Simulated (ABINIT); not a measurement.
**A GW run on MgF2 (Sellaite) in ABINIT, with inputs changed**

A base run on MgF2 (Sellaite), then changed inputs.

Method: PBE and many-body steps on it, plane waves, in ABINIT 10.8.3.

Most raw output is cut from this account.

### Step 1. The starting structure

Symmetry: P4_2/mnm, No. 136, tetragonal system. The conventional cell has a = 4.625 Å, b = 4.625 Å, c = 3.052 Å, α = 90.00°, β = 90.00°, γ = 90.00°. Nearest to Mg lie 6 F at 1.98 to 2.00 Å. Nearest to F lie 3 Mg at 1.98 to 2.00 Å. Farther neighbours and most contacts between anions are not listed.

Structure file:

```cif
data_structure
_symmetry_space_group_name_H-M 'P 1'
_symmetry_Int_Tables_number 1
_cell_length_a 4.6250
_cell_length_b 4.6250
_cell_length_c 3.0520
_cell_angle_alpha 90.000
_cell_angle_beta 90.000
_cell_angle_gamma 90.000
_cell_volume 65.28
loop_
_atom_site_label
_atom_site_type_symbol
_atom_site_fract_x
_atom_site_fract_y
_atom_site_fract_z
_atom_site_occupancy
Mg1 Mg 0.00000 0.00000 0.00000 1
Mg2 Mg 0.50000 0.50000 0.50000 1
F3 F 0.30300 0.30300 0.00000 1
F4 F 0.19700 0.80300 0.50000 1
F5 F 0.69700 0.69700 0.00000 1
F6 F 0.80300 0.19700 0.50000 1
```

The cell and positions come from the Crystallography Open Database and are kept as given unless a step says otherwise.

### Step 2. Screening, 4×4×4 mesh, 92 bands, screening to 122.5 eV

This step: ABINIT 10.8.3; RPA screening on PBE, plane waves, norm-conserving pseudopotentials.

The RPA dielectric matrix is built and inverted for each q.

Input file run.abi:

```
acell 3*1.0 Angstrom
rprim 
  4.625000000000 0.000000000000 0.000000000000
  0.000000000000 4.625000000000 0.000000000000
  0.000000000000 0.000000000000 3.052000000000
ntypat 2
znucl 12 9
natom 6
typat 1 1 2 2 2 2
xred 
  0.000000000000 0.000000000000 0.000000000000
  0.500000000000 0.500000000000 0.500000000000
  0.303000000000 0.303000000000 0.000000000000
  0.197000000000 0.803000000000 0.500000000000
  0.697000000000 0.697000000000 0.000000000000
  0.803000000000 0.197000000000 0.500000000000
pp_dirpath "pseudos"
pseudos "Mg.upf, F.upf"
ecut 38
ngkpt 4 4 4
nshiftk 1
shiftk 0 0 0
kptopt 1
chksymbreak 0
istwfk *1
occopt 1
irdwfk 1
optdriver 3
nband 92
ecuteps 4.5
inclvkb 2
awtr 1
symchi 1
indata_prefix "in"
outdata_prefix "out"
tmpdata_prefix "tmp"
```

On the command line:

```
OMP_NUM_THREADS=1 mpirun -n 8 abinit run.abi > log
```

Wall time 1.8 min (8 MPI ranks of AMD EPYC 7R43, shared host); peak memory 3.3 GiB.

This step gave:

| Quantity | Value |
| --- | --- |
| ε∞ with local fields, on this mesh, along the program's q direction | 1.938 |
| the same without local fields | 2.027 |
| plasma frequency | 31.84 eV |
| plane waves in the screening matrix | 197 |

Local fields lower ε∞ by 4 %. On a Γ-centred mesh this coarse the value itself is usually too large, while a short band sum pulls it down.

### Step 3. Base

The self-energy is evaluated for the states that the input lists, and the levels follow from it, in one-shot runs by the linearised quasiparticle equation.

This step: G0W0 on PBE, plane waves, norm-conserving pseudopotentials.

Changes to run.abi since step 2:

```diff
@@ -27,8 +27,15 @@
 irdwfk 1
-optdriver 3
+optdriver 4
 nband 92
+gwcalctyp 0
+ecutsigx 38
+symsigma 1
+nkptgw 1
+kptgw 
+  0.0000000000 0.0000000000 0.0000000000
+bdgw 
+  22 27
 ecuteps 4.5
-inclvkb 2
-awtr 1
-symchi 1
+irdscr 1
+ppmodel 1
 indata_prefix "in"
```

Elapsed: 13 s, on 8 MPI ranks; peak memory 2 GiB.

This step gave:

```
G0W0 gap on the points computed              : 11.16 eV
starting gap on the mesh                     : 7.152 eV
k of the valence top                         : 0, 0, 0
k of the conduction bottom                   : 0, 0, 0
Z at the valence top                         : 0.835
Z at the conduction bottom                   : 0.901
least direct G0W0 gap on the computed points : 11.16 eV
```

The gap on the mesh goes from 7.15 eV to 11.16 eV, a correction of +4.01 eV.

### Step 4. Coulomb singularity

Changes to run.abi since step 3:

```diff
@@ -40,2 +40,3 @@
 ppmodel 1
+gw_icutcoul 0
 indata_prefix "in"
```

Run time: 12 s. Hardware: 8 MPI ranks; peak memory 1.8 GiB.

This step gave:

```
G0W0 gap on the points computed              : 11.46 eV
starting gap on the mesh                     : 7.152 eV
k of the valence top                         : 0, 0, 0
k of the conduction bottom                   : 0, 0, 0
Z at the valence top                         : 0.844
Z at the conduction bottom                   : 0.901
least direct G0W0 gap on the computed points : 11.46 eV
```

Against G0W0 in ABINIT (4×4×4 mesh, 92 bands, screening to 122.5 eV, Godby-Needs plasmon pole), the gap moves by +0.300 eV.

### Step 5. Side by side

Times are wall times on 8 MPI ranks of AMD EPYC 7R43, shared host, good to a factor of about two. A run's time includes the screening step that it read.

```
                run   mesh  bands  screening cutoff (eV)  DFT gap (eV)  gap on the mesh (eV)  direct (eV)  ε∞ used   time
               base  4×4×4     92                  122.5         7.152                11.162       11.162     1.94  2 min
Coulomb singularity  4×4×4     92                  122.5         7.152                11.462       11.462     1.94  2 min
```

### Step 6. Summary of results

| Item | Value |
| --- | --- |
| base | 11.162 eV |
| Coulomb singularity | 11.462 eV |
| known limits | not at the basis limit; coarse k mesh |

In words: Coulomb singularity: +0.300 eV against base (keys changed: gw_icutcoul). Bands and cutoff are finite, so the gap is not at the basis limit. The miss can reach some tenths of an eV and take either sign; the mesh is an error of its own. In the G0W0 runs levels were corrected at 1 k point alone, so a gap called «on the mesh» is the least over those, and an edge elsewhere would be missed. The 4×4×4 mesh is coarse for this cell, which bears on the long-range parts of exchange and screening.

[Paths, hosts, dates, memory and timing lines, banners, echoed tables and standing remarks are left out of the program output.]

[Logs are printed without paths, hosts, clocks, repeated set-up lines and the standing remarks that a program may print on its own settings, such as how far it seeks lower states.]

[Runs of the session that timed out or met a known fault of the program may be left out.]

[Hosts, paths, dates, database ids (printed as entryN), source tags and the programs' standing remarks are cut or masked in the printed files.]

[G0W0 gaps are taken among the corrected bands and points alone; a level outside them can change the order at an edge.]

[Where the unnamed code stands beside ABINIT at settings called matched, ABINIT's density can come from a denser mesh and the files from another edition; pairs whose starting gaps differed by over 0.03 eV were left out, so agreement reads better than it is.]
